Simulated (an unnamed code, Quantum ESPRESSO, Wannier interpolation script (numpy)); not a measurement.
## Mn3Sn: cost and accuracy of the Hall conductivities

Aim: repeat the whole chain for Mn3Sn with tighter settings, and see what each step buys.

Program: the unnamed code. Level of theory: PBE, plane waves, spinors with spin–orbit coupling; Wannier interpolation. Results are calculated unless marked as measured.

## 1. The structure

It takes space group P6_3/mmc (No. 194, hexagonal). Conventional cell: a = 5.670 Å, b = 5.670 Å, c = 4.530 Å, α = 90.00°, β = 90.00°, γ = 120.00°. Nearest to Mn lie 4 Sn at 2.79 to 2.84 Å and 8 Mn at 2.80 to 2.84 Å. Sn has 12 Mn at 2.79 to 2.84 Å nearest. Farther neighbours are not listed.

The cell is taken from the Crystallography Open Database. 

## 2. SCF on spinors, the unnamed code

Without spin–orbit coupling the Hall response sought here is lost, so the run uses two-component states. It also sets the energy scale for the windows of the Wannier step. With the coupling on, the direction of the moments lowers the symmetry and decides which components may be finite. A path through the zone is solved too, as a test for the model.

Starting order: inverse triangular B.

Contents of input.yaml:

```yaml
crystal:
  lattice:
    - [5.67, 0.0, 0.0]
    - [-2.835, 4.9103640395, 0.0]
    - [0.0, 0.0, 4.53]
  atoms:
    - { symbol: Mn, position: [0.833, 0.666, 0.25], spin: 3.0, spin_axis: [1.0, 0.0, 0.0] }
    - { symbol: Mn, position: [0.167, 0.833, 0.75], spin: 3.0, spin_axis: [-0.50000003, 0.86602539, 0.0] }
    - { symbol: Mn, position: [0.334, 0.167, 0.25], spin: 3.0, spin_axis: [-0.50000003, -0.86602539, 0.0] }
    - { symbol: Mn, position: [0.167, 0.334, 0.75], spin: 3.0, spin_axis: [1.0, 0.0, 0.0] }
    - { symbol: Mn, position: [0.833, 0.167, 0.25], spin: 3.0, spin_axis: [-0.50000003, 0.86602539, 0.0] }
    - { symbol: Mn, position: [0.666, 0.833, 0.75], spin: 3.0, spin_axis: [-0.50000003, -0.86602539, 0.0] }
    - { symbol: Sn, position: [0.3333333333, 0.6666666667, 0.25] }
    - { symbol: Sn, position: [0.6666666667, 0.3333333333, 0.75] }
kpoints:
  mp_grid: { grid: [4, 4, 4] }
  band_path:
    path:
      - [0.0, 0.0, 0.0]
      - [0.5, 0.0, 0.0]
      - [0.3333333333, 0.3333333333, 0.0]
      - [0.0, 0.0, 0.0]
      - [0.0, 0.0, 0.5]
      - [0.5, 0.0, 0.5]
    npoints: 15
scf:
  occupations: { method: fermi_dirac, width: 0.05 }
  n_extra_bands: 76
  max_iter: 120
  lower_state_search: "off"
hamiltonian:
  xc: pbe
  pseudopotentials: { kind: nc_fr }
magnetization:
  noncollinear: true
  spin_orbit: true
basis:
  ecutwfc: 910.0
output:
  write_bands: true
  eigenvalues: true
checkpoint:
  write: ck
```

Command:

```bash
$ dft run input.yaml --threads 8 --pin off --max-ram 24576MiB --backend cpu --events-out ev --progress --plain --runs-dir out
```

Numbers of over 12 decimals in the logs are rounded to 6 here.

The program printed:

```text
Warning: basis.ecutwfc = 910 eV is below the records' recommended 1306.14654 eV, and the density's cutoff is lower with it unless basis.ecutrho_ratio is high enough to keep the records' density cutoff: compare with a run at a higher cutoff
scf.n_extra_bands = 76 over 118 filled bands (N_el = 118.0): the run solves 194 bands
Engine: dft, aarch64-unknown-linux-gnu
Pseudopotentials: kind: nc_fr
[...]
k-point 0: bands = [... 114 lower, 14.6858, 15.2316, 15.2384, 15.9242, 15.9250, 16.2289, 16.3393, 16.3412, ... 72 higher]
  k-point 1: bands = [... 114 lower, 14.5569, 14.9404, 14.9432, 15.3271, 15.4103, 15.4108, 16.0400, 16.0407, ... 72 higher]
  k-point 2: bands = [... 114 lower, 14.3918, 14.3918, 15.0076, 15.0076, 15.0081, 15.0081, 15.8127, 15.8127, ... 72 higher]
  k-point 20: bands = [... 114 lower, 15.0281, 15.0281, 15.1930, 15.1930, 15.7877, 15.7877, 15.8669, 15.8669, ... 72 higher]
[key lines of the parts left out:]
SCF converged after 21 iterations
Magnetization: |M| = 0.0029 μB,  M = (-0.0029, +0.0000, +0.0000) μB
Free energy (F): -22064.812677 eV
Fermi energy:    15.517705 eV
```

Wall time 5.5 min (8 threads of Arm Neoverse V2, shared host); peak memory 9.5 GiB; 44 min of CPU time.

Read from the output:

| Property | Result |
| --- | --- |
| Fermi energy | 15.52 eV |
| magnetization | 0 μB |

The run ends non-collinear, in the typed pattern.

The cutoff lies under the one recommended for these potentials, to save time; total energies need not be converged at it.

## 3. The Wannier set

The dense sums are done on a tight-binding model made from this coarse mesh. The frozen window covers the Fermi energy, where the model has to be best; the outer window reaches high to give the trial orbitals states to project on.

Trial orbitals: Mn 4s, Mn 4p, Mn 3d, Sn 5s and Sn 5p (124 spinor functions). The windows are counted from the Fermi energy of the run before: outer to 39.6 eV above it, frozen to 2.0 eV.

input.yaml, the sections that differ from step 2:

```yaml
kpoints:
  mp_grid: { grid: [4, 4, 4] }
checkpoint:
  read: ck
  post_process_only: true
output:
  wannier:
    kmesh: [3, 3, 3]
    projections:
      - { species: Mn, l: s, shell: 4 }
      - { species: Mn, l: p, shell: 4 }
      - { species: Mn, l: d, shell: 3 }
      - { species: Sn, l: s, shell: 5 }
      - { species: Sn, l: p, shell: 5 }
    seedname: w
    disentanglement:
      window: [4.83, 55.09]
      frozen_window: [4.83, 17.52]
      conv_tol: 1.0e-07
      mix: 0.5
    minimise: true
    stability_check: false
    conv_tol: 1.0e-05
    max_iter: 1500
    write_tb: true
    ahc: { kmesh: [9, 9, 9], sigma_tolerance_s_per_cm: 50.0 }
# crystal, scf, hamiltonian, magnetization, basis: as in step 2
```

The program printed:

```text
[...]
Mn: the file doesn't list 4p, so it is added from the neutral free atom
[...]
Crystal: 8 atoms, lattice volume = 126.123 Å³
Basis set: ecut = 910 eV, 7847 PW (Γ)
Bands: 194, of which v1, the nominal top of the filled ones, is band 118 counted from 1 (117 counted from 0)
Symmetry: 4 space group operations + 4 with time reversal
[...]
k-points: 21 of 64 (time reversal used)
[...]
WARN: <dir> 10606 periodic images of 10138 elements of H(R) lie 4.88e-4 to 1.95e-3 Å beyond their element's nearest image, near the 9.77e-4 Å window within which an element is shared among its images; whether they share it moves the interpolated H(k) by 1.2e-1 eV (Frobenius norm, root mean square over the Brillouin zone); at the model's own mesh points H(k) does not change
[key lines of the parts left out:]
Magnetization: |M| = 0.0029 μB,  M = (-0.0029, -0.0000, +0.0000) μB
Free energy (F): -22064.812677 eV
Fermi energy:    15.517705 eV
```

Run time: 23 min. Hardware: 8 threads; peak memory 17 GiB; 2.9 h of CPU time.

This step gave:

* gauge-invariant spread: 81.17 Å²
* total spread: 89.51 Å²
* line searches of the spread: 830
* subspace iterations: 5190

## 4. Interpolation on dense meshes

The Berry curvature peaks sharply where spin–orbit coupling splits states near the Fermi energy, so the sum is repeated on finer meshes, and a temperature smooths the occupation step.

A script picks the subspace from the projections, lowers the spread by a short descent, and takes spin and orbital operators from the orthonormalised projections. Pairs of states closer than 0.02 eV are damped in the spin and orbital sums (the key broadening serves the optics alone). Meshes are rounded to multiples of the Wannier mesh, and the results are averaged over the point group, which imposes its zeros and equalities. The tops of the windows are set anew from the energies on the Wannier mesh. Vectors are given as (σ_yz, σ_zx, σ_xy). The axis is that of the majority spin, which the programs print as a positive magnetization (up less down electrons); the magnetic moment of electrons points against their spin, so papers that count along it give the other sign.

Contents of berry.in:

```
seed = w
model = projections
fermi_energy = 15.51770
temperature = 300
threads = 8
electrons = 50
moments = 3.036 0.000 -0.000  -1.519 2.628 -0.000  -1.519 -2.628 0.000  3.036 -0.000 -0.000  -1.519 2.628 -0.000  -1.519 -2.628 0.000  0.000 0.000 0.000  0.000 -0.000 -0.000
meshes = 15 15 15  30 30 30  45 45 45
reduce_mesh = true
outer_window = 4.83 54.20
frozen_window = 4.83 17.52
subspace_iterations = 15
spread_steps = 150
start = atomic
broadening = 0.2
plane = -0.5 -0.5 -0.0  1 0 0  0 1 0
plane_points = 61
node_window = 0.2
node_mesh = 10
tight_binding_limit = true
bands_file = bands.tsv
path = 0 0 0  0.5 0 0  0.33333333 0.33333333 0  0 0 0  0 0 0.5  0.5 0 0.5
check_window = 1.5
```

Command:

```bash
$ python berry.py berry.in
```

The program printed:

```text
Wannier interpolation of Berry-phase quantities

 bands 334, functions 124, k-points 27 (3 3 3), neighbours 8
 states in the outer window: 253 to 264; frozen: 67 to 75
 subspace: Omega_I = 87.2507 A^2 after 15 iterations; least singular value of the projections 1.15e-01; spread descent 150 steps; share on the trial orbitals 0.9859
 total spread 113.7424 A^2
   n      centre (A)                     spread (A^2)
   1    2.6813    2.7892    1.3279     0.9254
   2    2.6703    2.7985    1.3829     0.9471
   3   -1.9844    4.4442    3.2588     1.0314
   4   -1.9844    4.4442    3.5362     1.0310
   5    0.8507    0.4658    0.9941     1.0315
   6    0.8508    0.4657    1.2710     1.0315
[...]
sums are averaged over 8 operations of the point group (4 with time reversal)
 Fermi level of the model for 50 electrons at 300 K: 15.5497 eV (+32 meV from the typed one)

 bands on the path within 1.5 eV of the Fermi level: miss against the run's own, r.m.s. 7.0 meV, largest 49 meV (4134 levels)
 model ready after 231 s

 anomalous Hall conductivity at the Fermi level (S/cm)
   mesh            T = 0: yz          zx          xy    |  T: yz          zx          xy       seconds   points summed
   15   15   15         82.2         0.0         0.0  |       179.8         0.0         0.0      51.1      3375
   30   30   30        131.1         0.0         0.0  |       192.4         0.0         0.0      69.2      5022
   45   45   45        112.6         0.0         0.0  |       178.4         0.0         0.0     171.6     13824
 mesh 15 15 15: spin Hall z:xy x:yz y:zx      22.2     -79.9     -65.1; orbital    1731.5    2746.2    1897.7; Nernst   0.997   0.000   0.000
 mesh 30 30 30: spin Hall z:xy x:yz y:zx      17.1     -62.8     -65.1; orbital    1720.7    2751.7    1901.1; Nernst   1.204   0.000   0.000
 mesh 45 45 45: spin Hall z:xy x:yz y:zx      15.1     -59.3     -63.8; orbital    1720.1    2753.9    1897.9; Nernst   0.856   0.000   0.000
 without the off-diagonal position elements, mesh 30 30 30, at T:       192.3         0.0         0.0
 largest part removed by the averaging on the shifted mesh 15 15 15 (noise of model and mesh): ahc 19, shc 12, ohc 11

 at the Fermi level, T = 300 K: states below 49.999, density of states 3.246 /eV a cell
 anomalous Nernst conductivity yz zx xy (A/(m K)):     0.856     0.000     0.000
 plasma energies xx yy zz (eV):    1.844    1.834    2.308
 spin moment of the model (muB):   -0.003    0.000    0.000
 orbital moment about the atoms (muB):  -0.0167   0.0000   0.0000
 spin Hall conductivity ((hbar/e) S/cm); rows current, columns field
   x         0.0        0.0        0.0
             0.0        0.0      -59.3
             0.0       73.3        0.0
   y         0.0        0.0       63.5
             0.0        0.0        0.0
           -63.8        0.0        0.0
   z         0.0       15.1        0.0
           -13.1        0.0        0.0
             0.0        0.0        0.0
 orbital (atom-centred) Hall conductivity ((hbar/e) S/cm); rows current, columns field
   x         0.0        0.0        0.0
             0.0        0.0     2753.9
             0.0    -1893.5        0.0
   y         0.0        0.0    -2743.7
             0.0        0.0        0.0
          1897.9        0.0        0.0
   z         0.0     1720.1        0.0
         -1727.1        0.0        0.0
             0.0        0.0        0.0
[...]
curvature map on 61 x 61 points: largest |Omega| x y z (A^2)       27.5       13.7        0.8

 touching points of neighbouring bands within 0.2 eV: 38 found (112 s; the search isn't exhaustive)
    k (fractional)              lower band  E-EF (eV)  Chern number
  -0.4928   0.4966   0.2127       49      -0.104 line or unresolved
  -0.3952   0.4245  -0.2899       49      -0.106 line or unresolved
   0.4106   0.4100  -0.1828       49      -0.160 line or unresolved
   0.1300   0.1298  -0.3612       51      -0.096 line or unresolved
  -0.1138   0.2771  -0.1528       50       0.145 line or unresolved
  -0.4570  -0.0528  -0.0816       48      -0.160 line or unresolved
   0.1464   0.1323   0.4861       51      -0.048 line or unresolved
   0.2234  -0.4910  -0.0108       50       0.180 line or unresolved
  -0.3914   0.4179   0.2920       49      -0.105 line or unresolved
  -0.1355  -0.1347  -0.3580       51      -0.068 line or unresolved
  -0.4808  -0.4887  -0.2179       49      -0.110 line or unresolved
  -0.1706  -0.1838  -0.4984       51       0.112 line or unresolved
   0.4395   0.4409   0.1863       49      -0.123 line or unresolved
   0.0106  -0.4912   0.2180       49      -0.104 line or unresolved
   0.2255   0.1808   0.4976       51       0.175 line or unresolved
  -0.0011  -0.3383  -0.2719       49      -0.105 line or unresolved
   0.4326   0.1258  -0.0499       48      -0.187 line or unresolved
  -0.1962   0.3829   0.1324       50       0.156 line or unresolved
  -0.4354  -0.4487  -0.0584       48      -0.179 line or unresolved
   0.0551   0.3734   0.1034       50       0.098 line or unresolved
  -0.2490  -0.2448  -0.0072       50       0.183 line or unresolved
   0.4574   0.4784  -0.0680       48      -0.162 line or unresolved
  -0.1289  -0.1294   0.3653       51      -0.100 line or unresolved
  -0.0002   0.2932   0.2751       49      -0.161 line or unresolved
  -0.0673  -0.3665  -0.0868       50       0.107 line or unresolved
  -0.3198   0.0745  -0.1519       50       0.133 line or unresolved
  -0.0687   0.4340  -0.0530       50       0.111 line or unresolved
   0.0000   0.4144   0.2851       50      -0.060 line or unresolved
   0.0191   0.4933  -0.2022       49      -0.112 line or unresolved
  -0.4314  -0.2820  -0.0001       50       0.131       -1
   0.1055  -0.2762   0.1522       50       0.149 line or unresolved
   0.3207  -0.2527  -0.1534       50       0.130 line or unresolved
  -0.3086   0.2490  -0.1518       50       0.135 line or unresolved
   0.1295  -0.2591   0.3679       51      -0.099 line or unresolved
   0.0683   0.3651  -0.0542       50       0.111 line or unresolved
  -0.2520   0.1278   0.3927       51      -0.121 line or unresolved
  -0.2407  -0.3796   0.0000       50       0.086 line or unresolved
   0.2386   0.2537  -0.0176       50       0.182 line or unresolved

 done after 753 s
```

The job ended after 13 min (8 threads; peak memory 1.9 GiB; 56 min of CPU time).

Counting electrons on the dense mesh moves the Fermi energy by +32 meV from the typed one; the mesh and smearing of the self-consistent run and the miss of the model all enter. All sums of the script use the moved value.

The model follows the run's bands within 1.5 eV of the Fermi energy to 7.0 meV r.m.s. and 49 meV at worst, inside the 50 and 400 meV that were set as limits.

On the meshes from coarse to fine the Hall conductivity along the Hall vector at 300 K reads 180, 192 and 178 S/cm. The last step changes it by about 8 %.

T = 300 K, mesh [45, 45, 45]. Anomalous Hall conductivity, yz against shift of the Fermi energy, zero at the neutral filling:

shift of the Fermi energy (eV), anomalous Hall conductivity, yz (S/cm) and a bar from the least value:
```
    -1.50       -281 #############
    -1.40       -192 ################
    -1.30        117 #######################
    -1.20       -175 ################
    -1.10        -29 ####################
    -1.00         46 #####################
    -0.90        203 #########################
    -0.80        104 #######################
    -0.65        304 ############################
    -0.55        272 ###########################
    -0.45        299 ############################
    -0.35        386 ##############################
    -0.25        350 #############################
    -0.15        175 #########################
    -0.05        276 ###########################
     0.00        178 #########################
     0.05        163 ########################
     0.15        228 ##########################
     0.25        202 #########################
     0.35        182 #########################
     0.45        108 #######################
     0.55       -256 ##############
     0.65       -138 #################
     0.80        216 ##########################
     0.90        160 ########################
     1.00        -77 ##################
     1.10       -346 ############
     1.20       -767 #
     1.30       -812 
     1.40       -342 ############
     1.50         32 #####################
```

## 5. SCF on spinors, the unnamed code

The chain is run anew with the cutoff, the self-consistent mesh and the top of the frozen window raised together, so their effects aren't told apart.

Starting order: inverse triangular B.

input.yaml, the sections that differ from step 3:

```yaml
kpoints:
  mp_grid: { grid: [4, 4, 5] }
  band_path:
    path:
      - [0.0, 0.0, 0.0]
      - [0.5, 0.0, 0.0]
      - [0.3333333333, 0.3333333333, 0.0]
      - [0.0, 0.0, 0.0]
      - [0.0, 0.0, 0.5]
      - [0.5, 0.0, 0.5]
    npoints: 15
basis:
  ecutwfc: 1040.0
output:
  write_bands: true
  eigenvalues: true
checkpoint:
  write: ck
# crystal, scf, hamiltonian, magnetization: as in step 3
```

Command:

```bash
$ dft run input.yaml --threads 8 --pin off --max-ram 24576MiB --backend cpu --events-out ev --progress --plain --runs-dir out
```

The program printed:

```text
[...]
Crystal: 8 atoms, lattice volume = 126.123 Å³
Basis set: ecut = 1040 eV, 9581 PW (Γ)
Bands: 194, of which v1, the nominal top of the filled ones, is band 118 counted from 1 (117 counted from 0)
Symmetry: 4 space group operations + 4 with time reversal
[...]
k-points: 21 of 80 (time reversal used)
[...]
k-point 0: bands = [... 114 lower, 14.6761, 15.2213, 15.2282, 15.9142, 15.9150, 16.2408, 16.3400, 16.3419, ... 72 higher]
  k-point 1: bands = [... 114 lower, 14.5838, 15.0337, 15.0380, 15.5493, 15.5506, 15.6072, 16.1397, 16.1398, ... 72 higher]
  k-point 2: bands = [... 114 lower, 14.4448, 14.5309, 14.9195, 14.9197, 15.0769, 15.0774, 15.7234, 15.7244, ... 72 higher]
  k-point 20: bands = [... 114 lower, 14.9740, 15.0720, 15.2250, 15.3015, 15.7464, 15.8356, 15.8696, 15.9611, ... 72 higher]
[key lines of the parts left out:]
SCF converged after 18 iterations
Magnetization: |M| = 0.0030 μB,  M = (-0.0030, +0.0000, +0.0000) μB
Free energy (F): -22068.007288 eV
Fermi energy:    15.540213 eV
```

The job ended after 7.4 min (8 threads; peak memory 11 GiB; 59 min of CPU time).

This step gave:

```
Fermi energy  : 15.54 eV
magnetization : 0 μB
```

The run ends non-collinear, in the typed pattern.

Against the run before, the free energy moves by -399 meV an atom.

## 6. The Wannier set

The Wannier step is made anew for this run.

Trial orbitals: Mn 4s, Mn 4p, Mn 3d, Sn 5s and Sn 5p (124 spinor functions). The windows are counted from the Fermi energy of the run before: outer to 39.6 eV above it, frozen to 3.0 eV.

input.yaml, the sections that differ from step 5:

```yaml
kpoints:
  mp_grid: { grid: [4, 4, 5] }
checkpoint:
  read: ck
  post_process_only: true
output:
  wannier:
    kmesh: [3, 3, 3]
    projections:
      - { species: Mn, l: s, shell: 4 }
      - { species: Mn, l: p, shell: 4 }
      - { species: Mn, l: d, shell: 3 }
      - { species: Sn, l: s, shell: 5 }
      - { species: Sn, l: p, shell: 5 }
    seedname: w
    disentanglement:
      window: [4.83, 55.11]
      frozen_window: [4.83, 18.54]
      conv_tol: 1.0e-07
      mix: 0.5
    minimise: true
    stability_check: false
    conv_tol: 1.0e-05
    max_iter: 1500
    write_tb: true
    ahc: { kmesh: [9, 9, 9], sigma_tolerance_s_per_cm: 50.0 }
# crystal, scf, hamiltonian, magnetization, basis: as in step 5
```

The program printed:

```text
Warning: basis.ecutwfc = 1040 eV is below the records' recommended 1306.14654 eV, and the density's cutoff is lower with it unless basis.ecutrho_ratio is high enough to keep the records' density cutoff: compare with a run at a higher cutoff
Mn: the file doesn't list 4p, so it is added from the neutral free atom
scf.n_extra_bands = 76 over 118 filled bands (N_el = 118.0): the run solves 194 bands
Engine: dft, aarch64-unknown-linux-gnu
[...]
--- Band table (eV; the first three rows and the last of 21) ---
  k-point 0: bands = [... 114 lower, 14.6761, 15.2213, 15.2282, 15.9142, 15.9150, 16.2408, 16.3400, 16.3419, ... 72 higher]
  k-point 1: bands = [... 114 lower, 14.5838, 15.0337, 15.0380, 15.5493, 15.5506, 15.6072, 16.1397, 16.1398, ... 72 higher]
  k-point 2: bands = [... 114 lower, 14.4448, 14.5309, 14.9195, 14.9197, 15.0769, 15.0774, 15.7234, 15.7244, ... 72 higher]
  k-point 20: bands = [... 114 lower, 14.9740, 15.0720, 15.2250, 15.3015, 15.7464, 15.8356, 15.8696, 15.9611, ... 72 higher]
[key lines of the parts left out:]
Magnetization: |M| = 0.0030 μB,  M = (-0.0030, -0.0000, +0.0000) μB
Free energy (F): -22068.007288 eV
Fermi energy:    15.540213 eV
```

Elapsed: 25 min, on 8 threads; peak memory 15 GiB.

The run was cut off at its time limit.

The step ended without the program's own results, at its time limit. The overlaps were written before that, so the next step builds its model from them.

(Part 1 of 2 ends here.)

[Logs and program files are shortened in this print: banners, set-up blocks, solver, clock and traceback lines can be left out without a mark of their own.]

[Logs are printed without paths, hosts, clocks, repeated set-up lines and the standing remarks that a program may print on its own settings, such as how far it seeks lower states.]

[Hosts, paths, dates, database ids (printed as entryN), source tags and the programs' standing remarks are cut or masked in the printed files.]

[Where a cell is said to come from a database of computed structures, the database is the Materials Project.]

[Lattice constants of own cells that a recipe calls measured were typed without a cited source.]

[This study's Quantum ESPRESSO runs used version 7.5.]
